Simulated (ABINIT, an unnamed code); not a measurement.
Two runs on Na3OBr (Pm-3m).

It takes space group Pm-3m (No. 221, cubic). Conventional cell: a = 4.533 Å, b = 4.533 Å, c = 4.533 Å, α = 90.00°, β = 90.00°, γ = 90.00°. Nearest to Na lie 2 O at 2.27 Å and 4 Br at 3.21 Å and 8 Na at 3.21 Å. Br has 12 Na at 3.21 Å nearest. Nearest to O lie 6 Na at 2.27 Å. Farther neighbours and most contacts between anions are not listed.

```xyz
5
Lattice="4.5331 0.0000 0.0000 0.0000 4.5331 0.0000 0.0000 0.0000 4.5331" Properties=species:S:1:pos:R:3 pbc="T T T"
Na    0.0000    2.2666    2.2666
Na    2.2666    0.0000    2.2666
Na    2.2666    2.2666    0.0000
Br    0.0000    0.0000    0.0000
O     2.2666    2.2666    2.2666
```

The cell and positions are those that the Materials Project relaxed with its own functionals (PBE, PBE+U or r2SCAN), kept fixed.

The first (ABINIT, G0W0 on PBEsol, norm-conserving files, 2×2×2 mesh, 81 bands, screening to 114.3 eV, Godby-Needs plasmon pole) moved the gap on the mesh from 1.96 eV to 3.26 eV.

What gap does the second give (ABINIT, G0W0 on PBEsol, norm-conserving files, 2×2×2 mesh, 81 bands, screening to 114.3 eV, contour deformation)?

3.35 eV, that is +0.09 eV from the first. These two treatments agree here; that need not hold for other pole counts or grids.

In the G0W0 run levels were corrected at 1 k point alone, so a gap called «on the mesh» is the least over those, and an edge elsewhere would be missed.

The 2×2×2 mesh is coarse for this cell, which bears on the long-range parts of exchange and screening.

Wall times in the study that this comes from, which may hold more runs than are used here (ABINIT, PBEsol, Na3BrO, 5 atoms, cutoff 38 Ha), all on 4 MPI ranks of Arm Neoverse V1, shared host:

| run | k-mesh | bands | screening cutoff | frequencies | wall time |
| --- | --- | --- | --- | --- | --- |
| SCF | 4×4×4 | – | – | – | 24 s |
| states at fixed density | 2×2×2 | 187 | – | – | 53 s |
| screening | 2×2×2 | 81 | 4.2 Ha | plasmon pole | 9.8 s |
| G0W0 self-energy | 2×2×2 | 81 | 4.2 Ha | plasmon pole | 4.9 s |
| screening | 2×2×2 | 81 | 4.2 Ha | – | 13 s |
| G0W0 self-energy | 2×2×2 | 81 | 4.2 Ha | contour deformation | 4.3 s |

Each time is that of one step. Some steps read the files of earlier runs, which need not all be listed here.

[Paths, hosts, dates, memory and timing lines, banners, echoed tables and standing remarks are left out of the program output.]

[Logs are printed without paths, hosts, clocks, repeated set-up lines and the standing remarks that a program may print on its own settings, such as how far it seeks lower states.]

[Runs of the session that timed out or met a known fault of the program may be left out.]

[Hosts, paths, dates, database ids (printed as entryN), source tags and the programs' standing remarks are cut or masked in the printed files.]

[G0W0 gaps are taken among the corrected bands and points alone; a level outside them can change the order at an edge.]

[Where the unnamed code stands beside ABINIT at settings called matched, ABINIT's density can come from a denser mesh and the files from another edition; pairs whose starting gaps differed by over 0.03 eV were left out, so agreement reads better than it is.]
